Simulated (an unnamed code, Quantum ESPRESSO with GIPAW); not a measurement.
# 19F and 27Al NMR of BaAlF5, calculated, part 2 of 2

What would the 19F NMR spectrum of BaAlF5 look like, and which site gives which line?

Quantum ESPRESSO with GIPAW; PBEsol.

So far. Step 3 (GIPAW: job nmr): In this run the largest span is that of F(5) (site symmetry 1), with principal values 201.6, 228.5 and 303.6 ppm.

### Step 4. Field gradients

Level of this step: DFT, PBEsol, plane-wave PAW, default files, scalar-relativistic, field gradients (unnamed code).

27Al and 137Ba have a quadrupole moment, which couples to the field gradient and broadens the lines. The gradient is a property of the ground-state density and needs no response; it is taken from a second code that counts the whole PAW charge. C_Q = eQV_zz/h, with Q = 0.1466 barn for 27Al, 0.236 barn for 137Ba.

This step: DFT, PBEsol, plane-wave PAW, default files (PAW set soft_2), scalar-relativistic, field gradients (unnamed code), on the same atoms.

The input, input.yaml:

```yaml
crystal:
  lattice:
    - [4.9329, 0.0, 0.0]
    - [0.0, 5.6054, 0.0]
    - [0.0, 0.0, 13.7168]
  atoms:
    - { symbol: Ba, position: [0.2710878722, 0.1605096627, 0.6563492257] }
    - { symbol: Ba, position: [0.7710878722, 0.3394903373, 0.3436507743] }
    - { symbol: Ba, position: [0.2289121278, 0.8394903373, 0.1563492257] }
    - { symbol: Ba, position: [0.7289121278, 0.6605096627, 0.8436507743] }
    - { symbol: Al, position: [0.6871892032, 0.6524011578, 0.5855720511] }
    - { symbol: Al, position: [0.1871892032, 0.8475988422, 0.4144279489] }
    - { symbol: Al, position: [0.8128107968, 0.3475988422, 0.0855720511] }
    - { symbol: Al, position: [0.3128107968, 0.1524011578, 0.9144279489] }
    - { symbol: F, position: [0.4737460114, 0.8410822148, 0.502453733] }
    - { symbol: F, position: [0.9737460114, 0.6589177852, 0.497546267] }
    - { symbol: F, position: [0.0262539886, 0.1589177852, 0.002453733] }
    - { symbol: F, position: [0.5262539886, 0.3410822148, 0.997546267] }
    - { symbol: F, position: [0.4075743761, 0.6483417301, 0.671767538] }
    - { symbol: F, position: [0.9075743761, 0.8516582699, 0.328232462] }
    - { symbol: F, position: [0.0924256239, 0.3516582699, 0.171767538] }
    - { symbol: F, position: [0.5924256239, 0.1483417301, 0.828232462] }
    - { symbol: F, position: [0.8013708109, 0.9171143521, 0.6460947095] }
    - { symbol: F, position: [0.3013708109, 0.5828856479, 0.3539052905] }
    - { symbol: F, position: [0.6986291891, 0.0828856479, 0.1460947095] }
    - { symbol: F, position: [0.1986291891, 0.4171143521, 0.8539052905] }
    - { symbol: F, position: [0.3693089241, 0.0361491038, 0.3305822769] }
    - { symbol: F, position: [0.8693089241, 0.4638508962, 0.6694177231] }
    - { symbol: F, position: [0.1306910759, 0.9638508962, 0.8305822769] }
    - { symbol: F, position: [0.6306910759, 0.5361491038, 0.1694177231] }
    - { symbol: F, position: [0.0633397343, 0.1050259765, 0.4766979512] }
    - { symbol: F, position: [0.5633397343, 0.3949740235, 0.5233020488] }
    - { symbol: F, position: [0.4366602657, 0.8949740235, 0.9766979512] }
    - { symbol: F, position: [0.9366602657, 0.6050259765, 0.0233020488] }
kpoints:
  mp_grid: { grid: [4, 3, 2] }
scf:
  occupations: { method: fixed }
hamiltonian:
  xc: pbesol
  pseudopotentials: { kind: paw, frozen_core: stored }
output:
  forces: false
  stress: false
  efg: { quadrupole_moments_barn: { Ba: 0.236, Al: 0.1466 } }
  write_density: true
  write_potential: true
  elf: true
  volumetric_format: npy
```

Launch:

```console
> dft run input.yaml --threads 4 --pin off --max-ram 24576MiB --backend cpu --events-out ev --progress --plain --runs-dir out
```

Log:

```text
[... set-up, SCF cycles and energies left out ...]
--- PAW observables at the nuclei: V_zz in 10²¹ V/m², potentials from the cell's mean, atoms counted from 1 ---
  atom   1  Ba V_zz =    -3.971727   η = 0.9939   by run symmetry: allowed   C_q = -22.6645 MHz
  atom   2  Ba V_zz =    -3.971727   η = 0.9939   by run symmetry: allowed   C_q = -22.6645 MHz
  atom   3  Ba V_zz =    -3.971727   η = 0.9939   by run symmetry: allowed   C_q = -22.6645 MHz
  atom   4  Ba V_zz =    -3.971727   η = 0.9939   by run symmetry: allowed   C_q = -22.6645 MHz
  atom   5  Al V_zz =    -1.549794   η = 0.1335   by run symmetry: allowed   C_q = -5.4937 MHz
  atom   6  Al V_zz =    -1.549794   η = 0.1335   by run symmetry: allowed   C_q = -5.4937 MHz
  atom   7  Al V_zz =    -1.549794   η = 0.1335   by run symmetry: allowed   C_q = -5.4937 MHz
  atom   8  Al V_zz =    -1.549794   η = 0.1335   by run symmetry: allowed   C_q = -5.4937 MHz
  atom   9  F  V_zz =   +10.365638   η = 0.1387   by run symmetry: allowed
  atom  10  F  V_zz =   +10.365638   η = 0.1387   by run symmetry: allowed
  atom  11  F  V_zz =   +10.365638   η = 0.1387   by run symmetry: allowed
  atom  12  F  V_zz =   +10.365638   η = 0.1387   by run symmetry: allowed
  atom  13  F  V_zz =    +4.608103   η = 0.4600   by run symmetry: allowed
  atom  14  F  V_zz =    +4.608103   η = 0.4600   by run symmetry: allowed
  atom  15  F  V_zz =    +4.608103   η = 0.4600   by run symmetry: allowed
  atom  16  F  V_zz =    +4.608103   η = 0.4600   by run symmetry: allowed
  atom  17  F  V_zz =    +6.186489   η = 0.2652   by run symmetry: allowed
  atom  18  F  V_zz =    +6.186489   η = 0.2652   by run symmetry: allowed
  atom  19  F  V_zz =    +6.186489   η = 0.2652   by run symmetry: allowed
  atom  20  F  V_zz =    +6.186489   η = 0.2652   by run symmetry: allowed
  atom  21  F  V_zz =    +6.177957   η = 0.4194   by run symmetry: allowed
  atom  22  F  V_zz =    +6.177957   η = 0.4194   by run symmetry: allowed
  atom  23  F  V_zz =    +6.177957   η = 0.4194   by run symmetry: allowed
  atom  24  F  V_zz =    +6.177957   η = 0.4194   by run symmetry: allowed
  atom  25  F  V_zz =    +6.029856   η = 0.7697   by run symmetry: allowed
  atom  26  F  V_zz =    +6.029856   η = 0.7697   by run symmetry: allowed
  atom  27  F  V_zz =    +6.029856   η = 0.7697   by run symmetry: allowed
  atom  28  F  V_zz =    +6.029856   η = 0.7697   by run symmetry: allowed
--- Band table (eV; the first three rows and the last of 12) ---
  k-point 0: bands = ["-19.9243", "-19.8680", "-19.7976", "-19.7458", "-18.1758", "-18.1437", "-17.6227", "-17.6212", "-17.1628", "-17.1115", "-17.0264", "-16.9588", "-16.7374", "-16.7186", "-16.6997", "-16.6943", "-16.5502", "-16.5421", "-16.5372", "-16.5073", "-16.4593", "-16.4383", "-16.4272", "-16.3989", "-5.2622", "-5.1712", "-5.1624", "-5.1391", "-5.0783", "-5.0620", "-5.0560", "-5.0407", "-4.9644", "-4.9586",  [...]
  k-point 1: bands = ["-19.9019", "-19.9019", "-19.7660", "-19.7660", "-18.1599", "-18.1599", "-17.6219", "-17.6219", "-17.1445", "-17.1445", "-16.9841", "-16.9841", "-16.7289", "-16.7289", "-16.6975", "-16.6975", "-16.5499", "-16.5499", "-16.5181", "-16.5181", "-16.4525", "-16.4525", "-16.4094", "-16.4094", "-5.2231", "-5.2231", "-5.1437", "-5.1437", "-5.0626", "-5.0626", "-5.0498", "-5.0498", "-4.9809", "-4.9809",  [...]
  k-point 2: bands = ["-19.8724", "-19.8269", "-19.8066", "-19.7655", "-18.1933", "-18.1738", "-17.6202", "-17.6192", "-17.1943", "-17.1684", "-17.0466", "-17.0179", "-16.7342", "-16.7252", "-16.6550", "-16.6507", "-16.5635", "-16.5503", "-16.5362", "-16.5236", "-16.4337", "-16.4259", "-16.4142", "-16.4019", "-5.2002", "-5.1504", "-5.1484", "-5.1175", "-5.0561", "-5.0392", "-4.9824", "-4.9716", "-4.9366", "-4.9275",  [...]
  k-point 11: bands = ["-19.7876", "-19.7876", "-19.7875", "-19.7875", "-17.9293", "-17.9293", "-17.9242", "-17.9242", "-17.0625", "-17.0625", "-17.0526", "-17.0526", "-16.7476", "-16.7476", "-16.7383", "-16.7383", "-16.5802", "-16.5802", "-16.5670", "-16.5670", "-16.4365", "-16.4365", "-16.4222", "-16.4222", "-5.1411", "-5.1411", "-5.1202", "-5.1202", "-5.0159", "-5.0159", "-5.0016", "-5.0016", "-4.9138", "-4.9138", [...]

[the lines on potentials at the nuclei are left out]
```

Run time: 25 s. Hardware: 4 threads of Arm Neoverse V1, shared host; peak memory 1.3 GiB.

Among nuclei of half-integer spin the second-order effect is largest for 137Ba on Ba (spin 3/2, C_Q -22.66 MHz): at 9.4 T it moves the centre of gravity of the MAS line by -8514 ppm from δ_iso, and by a quarter of that at twice the field, by δ_Q = −(3/40)(C_Q/ν0)²(1 + η²/3)[I(I+1) − 3/4]/[I²(2I−1)²] × 10⁶ ppm with ν0 = 44.8 MHz. A line so broad is out of reach of MAS and is recorded static.

### Step 5. NMR parameters by site

Spectra are read against a reference compound, and shifts rise as shieldings fall. A slope other than one corrects for the functional's tendency to overstate or understate differences of shielding.

To turn shieldings into shifts, lines fitted to measured solids are used. 19F: δ = (90.6 − σ) / 1.258, zero at CFCl3, fitted to 14 measured values, from BaF2, BaLiF3, CdF2, InF3, K3YF6, KF, LiF, MgF2 and NaF and others, with a scatter of 7.1 ppm r.m.s. (CaF2, LaF3 and ScF3 fall off this line, as semilocal functionals put their cations' empty d or f shells too low, and are left out), on σ without the shape term. Kinds of site that fitted badly were split off after the misses were seen, so the scatter is that of the points kept.

Covalently bonded atoms count as neighbours within 1.18 times the sum of their radii. Otherwise a cation's neighbours lie within 1.2 times its shortest bond (1.3 for large cations, each anion's radius taken off where they differ), and an anion's are the cations that count it.

| site | atom no. | atoms in cell | surroundings | bonds (Å) | δ_iso (ppm) | C_Q (MHz) | η_Q |
| --- | --- | --- | --- | --- | --- | --- | --- |
| Ba | 1 | 4 | BaF11 | 2.62 to 3.09 | - | -22.7 | 0.99 |
| Al | 5 | 4 | AlF6 | 1.78 to 1.88 | - | -5.49 | 0.13 |
| F(1) | 9 | 4 | bound to Al2Ba | 1.86 to 2.94 | -162.6 | - | - |
| F(2) | 13 | 4 | bound to AlBa3 | 1.82 to 2.96 | -129.0 | - | - |
| F(3) | 17 | 4 | bound to AlBa3 | 1.79 to 3.09 | -140.2 | - | - |
| F(4) | 21 | 4 | bound to AlBa2 | 1.80 to 2.72 | -118.5 | - | - |
| F(5) | 25 | 4 | bound to AlBa2 | 1.78 to 2.69 | -122.5 | - | - |

By surroundings the F shifts are 4-coordinate: -140.2 to -129.0; 3-coordinate: -162.6 to -118.5 ppm.

Simulated spectrum: 19F MAS at 60 kHz, 7.05 T (282.5 MHz), lines broadened by 2 ppm; rigid lattice, with dipolar and J couplings left out. Lines over 1.5 % of the strongest (ppm: area): -118.5: 0.99, -122.5: 0.99, -129.0: 1.00, -140.2: 1.00, -162.6: 1.00.

At this broadening the 5 isotropic lines are resolved; in a real sample the residual dipolar coupling among these abundant spins may hide that.

Simulated spectrum: 27Al fast MAS, 7.05 T (78.3 MHz), central transition to second order, lines broadened by 1 ppm; the axis counts ppm from the isotropic position of Al, as −Δσ; rigid lattice, with dipolar and J couplings and satellite transitions left out.

```json
{"offset (ppm)": "-1.3", "intensity": "0.00"}
{"offset (ppm)": "-3.7", "intensity": "0.00"}
{"offset (ppm)": "-6.2", "intensity": "0.01"}
{"offset (ppm)": "-8.7", "intensity": "0.50"}
{"offset (ppm)": "-11.0", "intensity": "0.64"}
{"offset (ppm)": "-13.4", "intensity": "0.99"}
{"offset (ppm)": "-13.6", "intensity": "1.00"}
{"offset (ppm)": "-15.9", "intensity": "0.63"}
{"offset (ppm)": "-18.2", "intensity": "0.52"}
{"offset (ppm)": "-20.6", "intensity": "0.46"}
{"offset (ppm)": "-23.1", "intensity": "0.42"}
{"offset (ppm)": "-25.4", "intensity": "0.40"}
{"offset (ppm)": "-27.8", "intensity": "0.39"}
{"offset (ppm)": "-30.3", "intensity": "0.39"}
{"offset (ppm)": "-32.8", "intensity": "0.39"}
{"offset (ppm)": "-35.0", "intensity": "0.40"}
{"offset (ppm)": "-37.5", "intensity": "0.43"}
{"offset (ppm)": "-40.0", "intensity": "0.48"}
{"offset (ppm)": "-42.2", "intensity": "0.58"}
{"offset (ppm)": "-44.1", "intensity": "0.85"}
{"offset (ppm)": "-44.7", "intensity": "0.74"}
{"offset (ppm)": "-47.2", "intensity": "0.46"}
{"offset (ppm)": "-49.4", "intensity": "0.14"}
{"offset (ppm)": "-51.9", "intensity": "0.07"}
{"offset (ppm)": "-54.4", "intensity": "0.07"}
{"offset (ppm)": "-56.8", "intensity": "0.06"}
{"offset (ppm)": "-59.1", "intensity": "0.06"}
{"offset (ppm)": "-61.6", "intensity": "0.06"}
{"offset (ppm)": "-64.0", "intensity": "0.06"}
{"offset (ppm)": "-66.3", "intensity": "0.06"}
{"offset (ppm)": "-68.8", "intensity": "0.05"}
{"offset (ppm)": "-71.3", "intensity": "0.05"}
{"offset (ppm)": "-73.5", "intensity": "0.05"}
{"offset (ppm)": "-76.0", "intensity": "0.00"}
{"offset (ppm)": "-78.5", "intensity": "0.00"}
{"offset (ppm)": "-80.7", "intensity": "0.00"}
```

Most prominent maxima (ppm: height): -13.6: 1.00, -44.1: 0.85.

### Step 6. What came out

| Quantity | Value |
| --- | --- |
| 19F shift | -118.5, -122.5, -129.0, -140.2, -162.6 ppm |
| 27Al shielding without shape term | 540.8 ppm |
| 27Al size of C_Q | 5.49 MHz |
| 137Ba shielding without shape term | 5363 ppm |
| 137Ba size of C_Q | 22.66 MHz |

What this shows: 19F has 5 sites, in the ratio 1:1:1:1:1: F(4) (bound to AlBa2) at a shift of -118.5, F(5) (bound to AlBa2) at a shift of -122.5, F(2) (bound to AlBa3) at a shift of -129.0, F(3) (bound to AlBa3) at a shift of -140.2 and F(1) (bound to Al2Ba) at a shift of -162.6 ppm. The closest two lie 4.0 ppm apart, less than the scatter of the reference line; errors within one crystal cancel in part, but their order is not certain. No sound run at another cutoff or mesh is at hand, so convergence rests on the f-sum rule and on experience with these files. Spin-orbit coupling is missing, which matters for Ba; it can also move field gradients at such atoms, by some per cent and up to a factor of two. The scalar-relativistic files are used with non-relativistic response operators, which weighs most on the heavy atoms' own shieldings. This build of gipaw.x prints that it is not audited and that its numbers are no references by themselves. It also reports spline_ps as false although the input sets it; why was not traced. The field gradients use PAW files made for PBE. Without spin-orbit coupling, gradients at and beside the heavy atoms are unsure.

[Banner, clock, file and message-heading lines were taken out of the pw.x and gipaw.x logs.]

[Logs are printed without paths, hosts, clocks, repeated set-up lines and the standing remarks that a program may print on its own settings, such as how far it seeks lower states.]

[Hosts, paths, dates, database ids (printed as entryN), source tags and the programs' standing remarks are cut or masked in the printed files.]

[Where no reference line passes its bar on scatter, no shift is given, so a measured shift of this compound may stand uncompared.]

[This study's Quantum ESPRESSO runs used a patched development version (8.0dev).]
